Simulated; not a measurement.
# Dielectric function and optical constants of Cu3N, part 2 of 2

Wanted: where Cu3N starts to absorb, how strongly, and its refractive index. The cell comes from an older database entry, whose edges can differ from later determinations, mostly by under a per cent.

DFT, PBE, plane-wave PAW, default files, scalar-relativistic, independent-particle optical response without local fields.

So far. Step 2 (Ground state and bands): There is a gap, 0.17 eV on the path, so no carriers' term is needed. The cell is left with a pressure of 2.0 GPa, as it stands unrelaxed at this level.

The database entry behind the starting cell differs from later determinations by our own check (0.1 to 0.3 % short, probably kX units), so it need not match the best structure at ambient conditions.

**3. Spectrum (continued)**

Table of refractive index n and extinction k by photon energy:

| photon energy (eV) | n | k |
| --- | --- | --- |
| 0 | 3.84 | 0 |
| 1 | 4.46 | 0.699 |
| 2 | 2.87 | 1.83 |
| 3 | 2.86 | 1.48 |
| 4 | 1.99 | 1.70 |
| 5 | 1.90 | 1.26 |
| 6 | 1.76 | 1.38 |
| 7 | 1.46 | 1.30 |
| 8 | 1.37 | 1.10 |
| 9 | 1.43 | 1.26 |
| 10 | 1.14 | 1.21 |
| 11 | 0.788 | 1.03 |
| 12 | 0.980 | 0.832 |
| 13 | 0.832 | 0.924 |
| 14 | 0.809 | 0.724 |
| 15 | 0.741 | 0.656 |
| 16 | 0.647 | 0.490 |
| 17 | 0.844 | 0.305 |
| 18 | 0.937 | 0.298 |
| 19 | 0.974 | 0.330 |
| 20 | 1.02 | 0.380 |
| 21 | 1.02 | 0.417 |
| 22 | 1.03 | 0.510 |

Loss function −Im 1/ε at q → 0, any direction against energy loss; read off at these points:

| energy loss (eV) | loss function −Im 1/ε at q → 0, any direction |
| --- | --- |
| 0.0 | 0 |
| 1.0 | 0.0150 |
| 2.0 | 0.0782 |
| 3.0 | 0.0789 |
| 4.0 | 0.144 |
| 5.0 | 0.178 |
| 6.0 | 0.194 |
| 7.0 | 0.261 |
| 8.0 | 0.315 |
| 9.0 | 0.274 |
| 10.0 | 0.362 |
| 11.0 | 0.571 |
| 11.4 | 0.661 |
| 12.0 | 0.597 |
| 13.0 | 0.644 |
| 14.0 | 0.844 |
| 15.0 | 1.01 |
| 16.0 | 1.46 |
| 17.0 | 0.795 |
| 18.0 | 0.597 |
| 19.0 | 0.576 |
| 20.0 | 0.549 |
| 21.0 | 0.577 |
| 22.0 | 0.604 |

The reflectivity at normal incidence, any direction has structure finer than the step of the table below, so its rows give means over 0.5 eV, whole bins alone (the curve runs from 0 to 22 eV). Peaks (eV: height): 1.40: 45.6, 3.35: 38.1, 10.65: 31.0, 12.90: 21.4.

Reflectivity at normal incidence, any direction against photon energy; means over each step:

photon energy (eV), reflectivity at normal incidence, any direction (%) and a bar:
```
      0.5       36.8 #########################
      1.0       41.5 ############################
      1.5       44.4 ##############################
      2.0       37.5 #########################
      2.5       31.7 #####################
      3.0       33.4 ######################
      3.5       36.2 ########################
      4.0       32.3 #####################
      4.5       27.1 ##################
      5.0       24.0 ###############
      5.5       25.1 ################
      6.0       26.5 #################
      6.5       27.9 ##################
      7.0       25.1 ################
      7.5       23.1 ###############
      8.0       19.7 ############
      8.5       20.5 #############
      9.0       23.9 ###############
      9.5       26.4 #################
     10.0       25.2 ################
     10.5       29.3 ###################
     11.0       26.0 #################
     11.5       17.4 ###########
     12.0       15.1 #########
     12.5       17.5 ###########
     13.0       20.5 #############
     13.5       18.4 ###########
     14.0       15.2 #########
     14.5       16.2 ##########
     15.0       14.5 #########
     15.5       13.7 ########
     16.0       12.1 #######
     16.5        6.3 ###
     17.0        3.4 #
     17.5        3.3 #
     18.0        2.5 
     18.5        2.9 
     19.0        2.8 
     19.5        2.9 
     20.0        3.4 #
     20.5        3.7 #
     21.0        4.1 #
     21.5        4.4 #
```

At chosen wavelengths:

| wavelength (nm) | n | k | R (%) | 1/α |
| --- | --- | --- | --- | --- |
| 1064 | 4.59 | 1.050 | 43.2 | 81 nm |
| 633 | 2.92 | 1.869 | 38.0 | 27 nm |
| 532 | 2.66 | 1.578 | 33.0 | 27 nm |
| 450 | 2.69 | 1.376 | 30.6 | 26 nm |
| 405 | 2.88 | 1.563 | 34.1 | 21 nm |
| 308 | 1.97 | 1.692 | 32.6 | 14 nm |
| 193 | 1.67 | 1.474 | 28.2 | 10 nm |

Rows near the edge hang on the gap, which this functional as a rule makes too small, and phonon-assisted absorption is left out.

In reflection the computed colour is grey: x = 0.329, y = 0.338, luminous reflectivity 34 %.

The f-sum over the summed bands holds 19.8 of the cell's 62 electrons outside the frozen cores, 26 of which lie in bands more than 12 eV below the Fermi level, whose transitions come at higher energies. Up to 22 eV the strength has a mean oscillator energy of 4.5 eV, well above the main peak, so higher transitions carry much of it.

**4. Outcome**

```
gap on the path                                                                                                                                     : 0.167 eV
least direct gap on the path                                                                                                                        : 0.698 eV
electronic dielectric constant ε∞, mean over x, y and z (by symmetry where fewer were run) (independent particles)                                  : 14.7
absorption onset, first axis (α over 10⁴ cm⁻¹, or the direct gap if that lies higher)                                                               : 0.694 eV
main peak of Im epsilon, first axis                                                                                                                 : 1.46 eV
centre of weight of the strongest loss peak in the window, first axis                                                                               : 15.7 eV
photocurrent from vertical transitions in a film 500 nm thick on a perfect mirror (two passes), AM1.5G, no front reflection, all carriers collected : 60.0 mA/cm²
```

What this shows: At this level (PBE, independent particles) Cu3N has ε∞ = 14.7 and n = 4.40 at 1550 nm; absorption sets in near 0.7 eV, and Im ε peaks at 1.5 eV. The gap is indirect (0.17 eV), so absorption without phonons can begin only at the direct gap of 0.70 eV. Absorption passes 10⁴ cm⁻¹ from the direct gap on, 0.69 eV, in the infrared, so it absorbs across the visible. The strongest loss structure up to 22 eV has its centre of weight at 15.7 eV; a free-electron gas of the 19.8 electrons in the f-sum would put its plasmon at 22.2 eV. Distinct maxima of Im ε, read by a parabola through the highest points, lie at 1.46 eV (17), 3.27 eV (10), 5.73 eV (5.3) and 8.64 eV (3.7). The f-sum over the summed bands holds 19.8 of the cell's 62 electrons outside the frozen cores, 26 of which lie in bands more than 12 eV below the Fermi level, whose transitions come at higher energies. Up to 22 eV the strength has a mean oscillator energy of 4.5 eV, well above the main peak, so higher transitions carry much of it. In reflection the computed colour is grey: x = 0.329, y = 0.338, luminous reflectivity 34 %. Excitons and phonon-assisted transitions are missing, and so are local fields; PBE gaps are as a rule too small, which pulls the onset down and ε∞ up. In the base run ε includes the program's bounded estimate of what the bands above those summed add.

Wall times in the study that this comes from, which may hold more runs than are used here (PBE, Cu3N, 4 atoms, k-mesh 6×6×6, cutoff 420 eV), all on 4 threads of Intel Xeon Platinum 8488C (Sapphire Rapids), shared host:

| run | dense mesh | wall time |
| --- | --- | --- |
| SCF and bands | – | 1.6 s |
| SCF and optical response | 8×8×8 | 20 s |

[Logs are printed without paths, hosts, clocks, repeated set-up lines and the standing remarks that a program may print on its own settings, such as how far it seeks lower states.]

[Hosts, paths, dates, database ids (printed as entryN), source tags and the programs' standing remarks are cut or masked in the printed files.]
